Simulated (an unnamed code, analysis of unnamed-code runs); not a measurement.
# SnO2 (P4_2/mnm), nudged elastic band: V_O hop (2.9 Å) (q = 0), part 2 of 5

Wanted: path and barrier of a jump of O in SnO2 (P4_2/mnm) at charge 0. The case: V_O hop (2.9 Å), in a cell of 72 host atoms with 1 O taken out.

unnamed code; plane-wave PAW DFT, PBEsol; nudged elastic band between two relaxed defect structures; PAW set soft_1.

So far: The structure; Relaxation of the start point, charge 0.

## 3. Relaxation of the end point, charge 0

Level of this step: plane-wave PAW DFT, PBEsol; relaxation of all atoms of a defect supercell; PAW set soft_1 (unnamed code).

The end point is relaxed in the same cell and settings, so that the two energies compare. Atoms more than 3.2 Å from the middle of the hop start where the first relaxation left them, the nearer ones on or close to their ideal places, with small random displacements.

q0.end/input.yaml reads:

```yaml
crystal:
  lattice:
    - [9.53562392, 0.0, 0.0]
    - [0.0, 9.53562392, 0.0]
    - [0.0, 0.0, 9.63570775]
  atoms:
    - { symbol: Sn, position: [0.24956134, 0.24973474, 0.16663886] }
    - { symbol: Sn, position: [0.00015662, -0.00034806, -3.34e-06] }
[... 4 atom lines left out ...]
    - { symbol: Sn, position: [0.25, 0.25, 0.5] }
[... 1 atom line left out ...]
    - { symbol: O, position: [0.09686392, 0.40313608, 0.5] }
[... 2 atom lines left out ...]
    - { symbol: O, position: [0.402986, 0.597014, 0.5] }
[... 5 atom lines left out ...]
    - { symbol: O, position: [0.34686392, 0.34686392, 0.66666667] }
[... 3 atom lines left out ...]
    - { symbol: O, position: [0.40313608, 0.59686392, 0.16666667] }
[... 2 atom lines left out ...]
    - { symbol: Sn, position: [0.25, 0.75, 0.5] }
[... 2 atom lines left out ...]
    - { symbol: O, position: [0.15313608, 0.65313608, 0.33333333] }
[... 9 atom lines left out ...]
    - { symbol: O, position: [0.59571505, 0.40416002, 0.16934429] }
[... 5 atom lines left out ...]
    - { symbol: O, position: [0.59686392, 0.40313608, 0.5] }
[... 16 atom lines left out ...]
    - { symbol: Sn, position: [0.5, 0.5, 0.33333333] }
[... 2 atom lines left out ...]
    - { symbol: O, position: [0.65128195, 0.65604791, 0.33480796] }
[... 2 atom lines left out ...]
    - { symbol: Sn, position: [0.5, 0.5, 0.66666667] }
[... 3 atom lines left out ...]
    - { symbol: O, position: [0.84792921, 0.84716633, 0.66701483] }
basis:
  ecutwfc: 420
  xc_grid: 2
hamiltonian:
  xc: pbesol
  pseudopotentials: { kind: paw, paw: { folder: soft_1 }, xc_functional: pbe }
kpoints:
  mp_grid: { grid: [1, 1, 1], shift: [0.25, 0.25, 0.25] }
scf:
  occupations: { method: fixed }
  max_iter: 150
output:
  forces: true
relax:
  f_tol: 0.02
  max_steps: 70
  random_displacement: { amplitude: 0.01, seed: 207 }
```

On the command line:

```sh
> dft run input.yaml --threads 4 --pin off --max-ram 8478MiB --backend cpu --events-out ev --progress --plain --runs-dir out
```

Numbers of over 12 decimals in the logs are rounded to 6 here.

The log of the run:

```text
[...]
Crystal: 71 atoms, lattice volume = 876.157 Å³
Basis set: ecut = 420 eV, 17081 PW (Γ), exchange–correlation on 128×128×144 points (8 copies of the dense FFT grid, shifted against one another)
Bands: 380, of which v1, the nominal top of the filled ones, is band 309 counted from 1 (308 counted from 0)
Symmetry: 1 space group operations
k-points: 1
[...]
SCF iter   1: F=—  HF=-169162.943698 eV  |F-HF|=—  |Δ(HF+E_count)|=         —  Δρ=6.74e-2  dr2=2.96e1  ethr=3.10e-3  ⟨swp⟩=4.0  Hψ=1224  notcnv=0  defer=69
[...]
SCF iter   9: F=-169156.416525 eV  HF=-169156.416524 eV  |F-HF|=7.25e-7  |Δ(HF+E_count)|=   1.15e-6  Δρ=1.27e-5  dr2=1.45e-6  ethr=1.62e-9  ⟨swp⟩=4.0  Hψ=1144  notcnv=0
SCF 1 converged in 9 iterations: F = -169156.416525 eV  dr2 = 1.45e-6
[...]
F+E_penalty+E_count = -169156.60650646 eV   max|allowed force component| = 1.349e-2 eV/Å
  atoms:
    - { symbol: Sn, position: [0.252262, 0.251858, 0.168646] }
    - { symbol: Sn, position: [0.000962, 0.000626, 2.2846796694022373e-5] }
[...]
- { symbol: Sn, position: [0.252272, 0.251942, 0.498079] }
    [... 1 atom left out ...]
    - { symbol: O, position: [0.098885, 0.406415, 0.498270] }
[...]
- { symbol: O, position: [0.399256, 0.592554, 0.499000] }
[...]
- { symbol: O, position: [0.347286, 0.346953, 0.668334] }
[...]
- { symbol: O, position: [0.398630, 0.591837, 0.167761] }
[...]
- { symbol: Sn, position: [0.248981, 0.750012, 0.499994] }
[...]
- { symbol: O, position: [0.151720, 0.653976, 0.333357] }
    [... 15 atoms left out ...]
    - { symbol: O, position: [0.592937, 0.398850, 0.498993] }
    [... 16 atoms left out ...]
    - { symbol: Sn, position: [0.502262, 0.501892, 0.333443] }
    [... 5 atoms left out ...]
    - { symbol: Sn, position: [0.499686, 0.499317, 0.667306] }
    [... 4 atoms left out ...]
[key lines of the parts left out:]
SCF converged after 7 iterations
Free energy (F): -169156.606506 eV
Fermi energy:    10.060540 eV
```

The job ended after 83 s (4 threads of Arm Neoverse V1, shared host; peak memory 1.8 GiB).

The steps of the relaxation:

| step | energy less that of the first step (eV) | largest force component (eV/Å) |
| --- | --- | --- |
| 1 | 0.0000 | 0.6922 |
| 2 | -0.1627 | 0.1631 |
| 3 | -0.1885 | 0.0312 |
| 4 | -0.1898 | 0.0231 |
| 5 | -0.1900 | 0.0135 |

The atoms that moved most (Å, from the sites as typed, ahead of the random displacement):

| atom | dx | dy | dz | length |
| --- | --- | --- | --- | --- |
| O38 | -0.034 | -0.057 | -0.015 | 0.068 |
| O34 | -0.043 | 0.050 | 0.013 | 0.067 |
| O22 | -0.043 | -0.049 | 0.011 | 0.066 |
| O12 | -0.036 | -0.043 | -0.009 | 0.057 |
| O44 | -0.038 | -0.042 | -0.010 | 0.057 |
| O10 | 0.039 | 0.029 | -0.017 | 0.052 |
| O4 | 0.044 | 0.022 | 0.007 | 0.050 |
| O3 | 0.024 | 0.037 | 0.022 | 0.049 |

Neighbours of O12 at the end:

| atom | distance (Å) |
| --- | --- |
| Sn61 | 2.063 |
| Sn25 | 2.076 |
| Sn67 | 2.083 |
| O44 | 2.612 |
| O18 | 2.897 |
| O28 | 2.909 |
| O34 | 2.912 |
| O29 | 2.930 |
| O35 | 2.949 |
| O70 | 2.957 |
| O64 | 2.958 |

Read from the output:

```
free energy                                                                                       : -169156.6065 eV
r.m.s. move of the farther half of the atoms                                                      : 0.01414 Å
largest move from the ideal geometry of this structure, a common shift of the far atoms taken out : 0.06857 Å
```

The relaxation gained 0.190 eV and ended with a largest force component of 0.013 eV/Å. The end lies 0.041 eV below the start.

(Continued in part 3 of 5.)

[Logs are printed without paths, hosts, clocks, repeated set-up lines and the standing remarks that a program may print on its own settings, such as how far it seeks lower states.]

[Hosts, paths, dates, database ids (printed as entryN), source tags and the programs' standing remarks are cut or masked in the printed files.]
